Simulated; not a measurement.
## Band gap of ZrBrN (layers cut from the bulk crystal) from density functionals to GW

Aim: the gap of ZrBrN (layers cut from the bulk crystal) at several levels of theory on one structure, with the time that each takes.

Program: an electronic-structure code. Level of theory: density functionals, hybrids and G0W0, plane waves, PAW. Results are calculated unless marked as measured.

## (1) Starting point

The cell holds 6 atoms: 2 Br, 2 Zr and 2 N. Cell: a = 3.635 Å, b = 3.635 Å, c = 36.300 Å, α = 90.0°, β = 90.0°, γ = 120.0°. It derives from ZrBrN. Vacuum lies along c.

The structure was relaxed with PBE-D3(BJ). At the settings of the band run the largest force is still 0.12 eV/Å. The runs that relaxed it are not among those shown. The default PAW set here is soft_2. Its files were made with PBE. The Coulomb interaction is cut off across the vacuum.

## (2) PBE on the 6×6×1 mesh

The cheap functional maps the bands first; the places of the edges decide which points the dearer methods must see.

This step: DFT, PBE, plane waves, PAW.

File input.yaml:

```yaml
crystal:
  lattice:
    - [3.6348908642, 1.0e-10, 0.0]
    - [-1.8174454322, 3.1479078283, 0.0]
    - [0.0, 0.0, 36.3]
  atoms:
    - { symbol: Br, position: [0.6076301933, 0.3923698067, 0.4095455104] }
    - { symbol: Zr, position: [0.9409635267, 0.0590364733, 0.4642049077] }
    - { symbol: "N", position: [0.27429686, 0.72570314, 0.4761187423] }
    - { symbol: "N", position: [0.9409635267, 0.0590364733, 0.5238812577] }
    - { symbol: Zr, position: [0.27429686, 0.72570314, 0.5357950923] }
    - { symbol: Br, position: [0.6076301933, 0.3923698067, 0.5904544896] }
  periodic: [true, true, false]
kpoints:
  mp_grid: { grid: [6, 6, 1] }
  band_path:
    path:
      - [0, 0, 0]
      - [0.5, 0, 0]
      - [0.3333333333333, 0.3333333333333, 0]
      - [0, 0, 0]
    npoints: 10
hamiltonian:
  xc: pbe
scf:
  occupations: { method: fermi_dirac, width: 0.02 }
  n_extra_bands: 6
output:
  eigenvalues: true
  forces: true
  stress: true
  write_density: true
  write_potential: true
  elf: true
  volumetric_format: npy
```

Launch:

```sh
dft run input.yaml --threads 4 --pin off --max-ram 17510MiB --backend cpu --events-out ev --progress --plain --runs-dir out
```

Numbers of over 12 decimals in the logs are rounded to 6 here.

Log:

```text
scf.n_extra_bands = 6 over 24 filled bands (N_el = 48.0): the run solves 30 bands
Engine: dft, aarch64-unknown-linux-gnu
Pseudopotentials: kind: paw
Pseudopotential: Br, paw, valence charge 7, recommended cutoff 420 eV (normal), Br.paw
Pseudopotential: Zr, paw, valence charge 12, recommended cutoff 420 eV (normal), Zr.paw
Pseudopotential: N, paw, valence charge 5, recommended cutoff 420 eV (normal), N.paw
Functional definition: PBE
  parameter kappa = 0.804
  parameter beta = 0.066725
  exchange = pbe_x(kappa = kappa, mu = beta*pi^2/3)
  correlation = pbe_c(beta = beta)
Crystal: 6 atoms, lattice volume = 415.356 Å³
Basis set: ecut = 420 eV, 7993 PW (Γ), exchange–correlation on 50×50×486 points (8 copies of the dense FFT grid, shifted against one another)
Bands: 30, of which v1, the nominal top of the filled ones, is band 24 counted from 1 (23 counted from 0)
Symmetry: 12 space group operations
Space group: P-3m1 (ITA 164), of the structure as read, at distance tolerance 7.5e-5 Å
k-points: 7 of 36
Non-local potential: Br, projectors of the file, l = 0: 2, l = 1: 2, l = 2: 2
Non-local potential: Zr, projectors of the file, l = 0: 3, l = 1: 2, l = 2: 2, l = 3: 2
Non-local potential: N, projectors of the file, l = 0: 2, l = 1: 2, l = 2: 1
PAW form: soft (Blöchl's): semilocal exchange-correlation on the pseudo side does not see the compensation charge
PAW one-centre angular grid: Br, 110 points (default); XC on 64 Gauss nodes
PAW one-centre angular grid: Zr, 590 points (default); XC on 64 Gauss nodes
PAW one-centre angular grid: N, 110 points (default); XC on 64 Gauss nodes
Initial density: superposition of atomic densities (neutral atoms: chi_scale 0, normalization atom), corrected by the library's trained network
Initial wavefunctions: pseudopotential atomic-orbital guess
Functional: x = pbe(κ = 0.804, μ = 0.219515), c = pbe(β = 0.066725)
SCF iter   1: F=—  HF=-14711.938044 eV  |F-HF|=—  |Δ(HF+E_count)|=         —  Δρ=1.61e-3  dr2=1.03e-2  ethr=1.77e-3  ⟨swp⟩=14.4  Hψ=1635  notcnv=0
preconditioner: auto → Resta (q_TF=auto, 1.904 Å⁻¹)  ε∞=2.3  [insulator: Δε(μ)=1.663 eV  Ē_g=9.120 eV  σ=0.020 eV  W_gap=1.00  n_scr=22 (ndim 8)  ℏωp=10.3 eV  f_vac=0.718  D(μ)=0.00/eV (n_scr^D=0)  ε∞_Penn≈2.3  vacuum switching on, ρ_ref=6.0e-3 e/Å³]
SCF iter   2: F=—  HF=-14711.941112 eV  |F-HF|=—  |Δ(HF+E_count)|=   3.07e-3  Δρ=8.96e-4  dr2=2.24e-3  ethr=2.14e-5  ⟨swp⟩=4.6  Hψ=608  notcnv=0  defer=12
SCF iter   3: F=—  HF=-14711.942041 eV  |F-HF|=—  |Δ(HF+E_count)|=   9.29e-4  Δρ=4.81e-4  dr2=5.84e-4  ethr=4.67e-6  ⟨swp⟩=3.0  Hψ=376  notcnv=0  defer=12
SCF iter   4: F=—  HF=-14711.942781 eV  |F-HF|=—  |Δ(HF+E_count)|=   7.40e-4  Δρ=2.28e-4  dr2=3.26e-4  ethr=1.22e-6  ⟨swp⟩=2.7  Hψ=405  notcnv=0  defer=12
SCF iter   5: F=—  HF=-14711.943081 eV  |F-HF|=—  |Δ(HF+E_count)|=   3.00e-4  Δρ=5.84e-5  dr2=1.32e-5  ethr=6.79e-7  ⟨swp⟩=3.6  Hψ=385  notcnv=0  defer=12
SCF iter   6: F=—  HF=-14711.943326 eV  |F-HF|=—  |Δ(HF+E_count)|=   2.45e-4  Δρ=1.47e-5  dr2=8.87e-7  ethr=2.75e-8  ⟨swp⟩=3.0  Hψ=423  notcnv=0  defer=12
SCF iter   7: F=-14711.943327 eV  HF=-14711.943327 eV  |F-HF|=2.34e-7  |Δ(HF+E_count)|=   4.33e-7  Δρ=3.17e-6  dr2=7.60e-8  ethr=2.08e-10  ⟨swp⟩=23.9  Hψ=2790  notcnv=0
SCF 1 converged in 7 iterations: F = -14711.943327 eV  dr2 = 7.60e-8
[...]
NSCF: frozen V_eff on 31 k-points
WARN: The input density's exchange-correlation potential varies sharply where the density is thin. Do not read a vacuum level from v_tot or v_xc, or from such a field of the output density. On a cell that repeats whose density bears no net charge and no dipole along the vacuum's axis use v_es (v_loc + v_h of the components); under efield.dipole_correction with no amplitude use v_es + v_field, which holds any external [...]
SCF converged after 7 iterations
Free energy (F): -14711.943327 eV
Harris-Foulkes:  -14711.943327 eV  (|F-HF|=2.34e-7)
Internal energy: -14711.943327 eV  (E = F + TS)
E sigma→0 (E₀):  -14711.943327 eV
Fermi energy:    -5.462997 eV
--- Per-component energies (eV) ---
  E_band       = -976.682044
  E_kinetic    = 1199.172958
  E_local      = -123607.607814  (includes V_loc(G=0)·N_el)
  E_nonlocal   = 386.877128
  E_hartree    = 61005.598543
  E_xc         = -976.316725
  E_vxc        = -746.771456  (∫ρ·V_xc dr)
  E_paw        = -10653.916243  (= ΣΔE_a)
  E_vpaw       = -219.483669  (= ΣTr[D̂ρ^β])
  E_aug_tail   = 0.000248  (compensation charges beyond the density's cutoff)
  E_ewald      = 57934.248578
  E_smearing   = -0.000000  (= −TS)
  E_closure    = -0.000000  (closes the sum)
  Σ components = -14711.943327   (vs F -14711.943327, Δ=0.00e0)
--- Forces (eV/Å), atoms counted from 1 ---
  atom   1  Br    -0.00000000     0.00000000    -0.12233625
  atom   2  Zr    -0.00000000     0.00000000    -0.07787657
  atom   3  N      0.00000000    -0.00000000    -0.01931339
  atom   4  N     -0.00000000     0.00000000     0.01931339
  atom   5  Zr     0.00000000    -0.00000000     0.07787657
  atom   6  Br     0.00000000    -0.00000000     0.12233625
  max |Σ_I F_I| component: 4.63e-17 eV/Å
--- 2D stress c σ (N/m, compression-positive) ---
        2.399722       0.000000       0.000000
       -0.000000       2.399722       0.000000
        0.000000       0.000000       0.000000
  P = ½ c Tr σ = 2.3997 N/m
--- Band table (eV; the first three rows and the last of 7) ---
  k-point 0: bands = [... 20 lower, -6.8903, -6.7755, -6.7755, -6.3031, -3.5780, -3.5780, -2.8946, -2.5294, ... 2 higher]
  k-point 1: bands = [... 20 lower, -7.7309, -7.2485, -6.9909, -6.4280, -3.3897, -3.2852, -2.7630, -2.3384, ... 2 higher]
  k-point 2: bands = [... 20 lower, -7.8176, -7.7355, -7.3524, -6.9264, -3.1053, -2.8065, -2.3862, -2.0423, ... 2 higher]
  k-point 6: bands = [... 20 lower, -8.4939, -7.7460, -7.7460, -6.6584, -4.6092, -3.5028, -1.8599, -1.8599, ... 2 higher]
```

Wall time 5.1 s (4 threads of Arm Neoverse V1, shared host); peak memory 0.79 GiB; 19 s of CPU time.

This step gave:

```yaml
filled_bands: 24
gap: 1.660 eV
valence_top_at: k = (0.033, 0.033, 0.000)
conduction_bottom_at: K
least_direct_gap: 2.049 eV
cell_height: 36.3 Å
thickness_between_outer_atoms: 6.567 Å
ionisation_potential_top_face: 6.269 eV
electron_affinity_top_face: 4.609 eV
```

The gap is indirect, with the least direct gap 0.39 eV higher.

## (3) PBE+SOC on the 6×6×1 mesh

Spin-orbit coupling can split or shift the edges; a non-collinear run measures by how much.

This step: DFT, PBE with spin-orbit coupling, plane waves, PAW.

input.yaml: that of step 2 with these lines changed.

```diff
@@ -17,7 +17,7 @@
     path:
-      - [0, 0, 0]
-      - [0.5, 0, 0]
-      - [0.3333333333333, 0.3333333333333, 0]
-      - [0, 0, 0]
-    npoints: 10
+      - [0.0, 0.0, 0.0]
+      - [0.5, 0.0, 0.0]
+      - [0.3333333333, 0.3333333333, 0.0]
+      - [0.0333333333, 0.0333333333, 0.0]
+    npoints: 1
 hamiltonian:
@@ -25,4 +25,7 @@
 scf:
-  occupations: { method: fermi_dirac, width: 0.02 }
-  n_extra_bands: 6
+  occupations: { method: fixed }
+  n_extra_bands: 12
+magnetization:
+  noncollinear: true
+  spin_orbit: true
 output:
```

Log:

```text
[...]
non-collinear run that drives no moment, with spin-orbit: no starting moment large enough to seed its density (crystal.atoms[].spin), no starting occupations that ask for one, no magnetisation constraint and no magnetic field, so the semilocal B_xc is pinned to zero
Crystal: 6 atoms, lattice volume = 415.356 Å³
Basis set: ecut = 420 eV, 7993 PW (Γ), exchange–correlation on 50×50×486 points (8 copies of the dense FFT grid, shifted against one another)
Bands: 60, of which v1, the nominal top of the filled ones, is band 48 counted from 1 (47 counted from 0)
Symmetry: 12 space group operations + 12 with time reversal
[...]
k-points: 7 of 36
Projection manifold: j_resolved (fully-relativistic pseudo-atomic orbitals)
[...]
atom   2  Zr    -0.00000000     0.00000000    -0.07339003
  atom   3  N      0.00000000    -0.00000000    -0.02025383
  atom   4  N     -0.00000000     0.00000000     0.02025383
  atom   5  Zr     0.00000000    -0.00000000     0.07339003
  atom   6  Br     0.00000000    -0.00000000     0.12571176
  max |Σ_I F_I| component: 2.78e-17 eV/Å
--- 2D stress c σ (N/m, compression-positive) ---
        2.400275       0.000000       0.000000
        0.000000       2.400275       0.000000
        0.000000       0.000000       0.000000
  P = ½ c Tr σ = 2.4003 N/m
--- Band table (eV; the first three rows and the last of 7) ---
  k-point 0: bands = [... 44 lower, -6.5908, -6.5908, -6.2814, -6.2814, -3.5836, -3.5836, -3.5599, -3.5599, ... 8 higher]
  k-point 1: bands = [... 44 lower, -6.9729, -6.9729, -6.4049, -6.4049, -3.3837, -3.3837, -3.2792, -3.2792, ... 8 higher]
  k-point 2: bands = [... 44 lower, -7.3421, -7.3421, -6.9027, -6.9027, -3.1009, -3.1009, -2.7997, -2.7997, ... 8 higher]
  k-point 6: bands = [... 44 lower, -7.6816, -7.6816, -6.6518, -6.6518, -4.6040, -4.6040, -3.4946, -3.4946, ... 8 higher]
[key lines of the parts left out:]
SCF converged after 9 iterations
Magnetization: |M| = 0.0000 μB,  M = (+0.0000, +0.0000, +0.0000) μB
Free energy (F): -14714.370535 eV
Fermi energy:    -6.281416 eV
```

Elapsed: 23 s, on 4 threads; peak memory 1.9 GiB.

Numbers from this step:

| Quantity | Value |
| --- | --- |
| gap | 1.640 eV |
| valence top at | k = (0.033, 0.033, 0.000) |
| conduction bottom at | K |
| least direct gap | 2.048 eV |
| cell height | 36.3 Å |
| thickness between outer atoms | 6.567 Å |
| ionisation potential (top face) | 6.244 eV |
| electron affinity (top face) | 4.604 eV |

The gap stands −0.02 eV against PBE.

## (4) HSE06 on the 6×6×1 mesh

The screened hybrid is the usual rung above semilocal functionals: a quarter of exact exchange, cut off beyond a few ångström.

This step: DFT, HSE06, plane waves, PAW.

input.yaml: that of step 3 with these lines changed.

```diff
@@ -23,16 +23,7 @@
 hamiltonian:
-  xc: pbe
+  xc: hse06
 scf:
   occupations: { method: fixed }
-  n_extra_bands: 12
-magnetization:
-  noncollinear: true
-  spin_orbit: true
+  n_extra_bands: 6
 output:
   eigenvalues: true
-  forces: true
-  stress: true
-  write_density: true
-  write_potential: true
-  elf: true
-  volumetric_format: npy
```

Log:

```text
[...]
davidson cushion auto → on  (no smearing: the cushion is to keep the highest requested band from converging to the state above it; pin scf.eigensolver.cushion to override)
Crystal: 6 atoms, lattice volume = 415.356 Å³
Basis set: ecut = 420 eV, 7993 PW (Γ)
Bands: 30, of which v1, the nominal top of the filled ones, is band 24 counted from 1 (23 counted from 0)
Symmetry: 12 space group operations
[...]
k-points: 7 of 36
[...]
k-point 0: bands = [... 20 lower, -7.6938, -7.5872, -7.5872, -7.0267, -3.1788, -3.1788, -2.6997, -2.0468, ... 2 higher]
  k-point 1: bands = [... 20 lower, -8.5954, -8.0673, -7.8130, -7.1732, -2.9995, -2.9221, -2.3789, -1.8371, ... 2 higher]
  k-point 2: bands = [... 20 lower, -8.7101, -8.6022, -8.2041, -7.7356, -2.6998, -2.4246, -1.9726, -1.5095, ... 2 higher]
  k-point 6: bands = [... 20 lower, -9.4715, -8.6583, -8.6583, -7.4950, -4.4218, -3.1623, -1.3866, -1.3866, ... 2 higher]
  the weakly bound empty levels are not read free of the cell's end (exact_exchange)
[key lines of the parts left out:]
Free energy (F): -14720.597237 eV
Fermi energy:    -7.026663 eV
```

The job ended after 2.2 min (4 threads; peak memory 6.6 GiB; 8.4 min of CPU time).

This step gave:

| Item | Value |
| --- | --- |
| gap | 2.576 eV |
| valence top at | k = (0.033, 0.033, 0.000) |
| conduction bottom at | K |
| least direct gap | 3.073 eV |
| ionisation potential (top face) | 6.998 eV |
| electron affinity (top face) | 4.422 eV |

The gap stands +0.92 eV against PBE.

## (5) G0W0@PBE, 6×6×1 mesh, 284 empty bands, screening to 45 eV

Now the one-shot GW correction: screening in the RPA, then the self-energy of the levels asked for.

This step: G0W0 on PBE, plane waves, PAW.

input.yaml: that of step 4 with these lines changed.

```diff
@@ -15,15 +15,12 @@
   mp_grid: { grid: [6, 6, 1] }
-  band_path:
-    path:
-      - [0.0, 0.0, 0.0]
-      - [0.5, 0.0, 0.0]
-      - [0.3333333333, 0.3333333333, 0.0]
-      - [0.0333333333, 0.0333333333, 0.0]
-    npoints: 1
 hamiltonian:
-  xc: hse06
+  xc: pbe
 scf:
   occupations: { method: fixed }
-  n_extra_bands: 6
-output:
-  eigenvalues: true
+  convergence: { dr2_threshold: 1.0e-10 }
+gw:
+  n_empty_bands: 284
+  ecut_chi: 45.0
+  qp_bands: [v2, c2]
+  qp_kpoints: band_edges
+  screening: { model: contour_deformation }
```

Log:

```text
[...]
Crystal: 6 atoms, lattice volume = 415.356 Å³
Basis set: ecut = 420 eV, 7993 PW (Γ)
Bands: 30, of which v1, the nominal top of the filled ones, is band 24 counted from 1 (23 counted from 0)
Symmetry: 12 space group operations
[...]
k-points: 7 of 36
[...]
1    26     -3.2845   -10.8938    -4.3279   -16.4690  0.7787    -2.0070    -2.0372  root
[...]
6    23     -7.7453   -20.3636     3.1648   -16.9004  0.7516    -8.0455    -8.0437  root
     6    24     -6.6577   -21.5266     3.1472   -18.4660  0.7604    -6.5712    -6.5710  root
     6    25     -4.6085   -11.3088    -3.5920   -16.0488  0.7896    -3.4407    -3.4605  root
     6    26     -3.5021   -10.4895    -4.4579   -16.1467  0.7821    -2.2751    -2.3028  root
[key lines of the parts left out:]
SCF converged after 9 iterations
Free energy (F): -14711.943818 eV
Fermi energy:    -6.302484 eV
```

Elapsed: 92 s, on 4 threads; peak memory 1.9 GiB.

Numbers from this step:

| Property | Result |
| --- | --- |
| bands summed | 308 |
| plane waves in the screening matrix | 237 |
| G0W0 gap on the mesh | 2.891 eV |
| k of the valence top | 0, 0, 0 |
| k of the conduction bottom | 0.3333, 0.3333, 0 |
| starting gap on the mesh | 1.694 eV |
| least direct G0W0 gap on the computed points | 3.110 eV |

The gap on the mesh goes from 1.69 eV to 2.89 eV, a correction of +1.20 eV. Between the two edge states, bare exchange in place of the xc potential would open the gap by 7.52 eV, and correlation takes back 6.32 eV. The start differs from the 1.66 eV found before because this mesh misses an edge.

## (6) Gap and cost by level

Times are wall times on 4 threads of Arm Neoverse V1, shared host, good to a factor of about two. G0W0 rows are gaps on the mesh, lowered by the amount that the mesh misses the start's edges, a rough step that assumes the same correction there, and left as they are where G0W0 moved an edge. Each GW time includes its own self-consistent start, and the row with a band path holds that path's cost.

```csv
level,mesh,"empty bands, cutoff",gap (eV),least direct gap (eV),time
PBE,6×6×1,-,1.66,2.05,5.1 s
PBE+SOC,6×6×1,-,1.64,2.05,23 s
HSE06,6×6×1,-,2.58,3.07,2.2 min
G0W0@PBE,6×6×1,"284, 45 eV",2.86,-,92 s
```

## (7) Outcome

```json
{"PBE": "1.66 eV", "PBE+SOC": "1.64 eV", "HSE06": "2.58 eV", "G0W0@PBE": "2.86 eV (308 bands)", "how G0W0 is read": "gap on the mesh, lowered by the amount that the mesh misses the start's edges, a rough step that assumes the same correction there", "known limits": "not at the basis limit; coarse mesh for a sheet; no spin-orbit coupling"}
```

In words: No functional comes within 0.25 eV of G0W0@PBE. Of the functionals, HSE06 lies nearest G0W0@PBE (−0.28 eV). Spin-orbit coupling changes the PBE gap by −0.02 eV; only rows marked SOC hold it. Bands and cutoff are finite, so the gap is not at the basis limit. The miss can reach some tenths of an eV and take either sign; the mesh is an error of its own. The mesh in the plane is coarse for a sheet; gap and any exciton binding can still move on denser ones.

[Paths, hosts, dates, memory and timing lines, banners, echoed tables and standing remarks are left out of the program output.]

[Logs are printed without paths, hosts, clocks, repeated set-up lines and the standing remarks that a program may print on its own settings, such as how far it seeks lower states.]

[Runs of the session that timed out or met a known fault of the program may be left out.]

[Cells called generated may have been cut or substituted from an entry of the Crystallography Open Database or the Materials Project.]

[Hosts, paths, dates, database ids (printed as entryN), source tags and the programs' standing remarks are cut or masked in the printed files.]
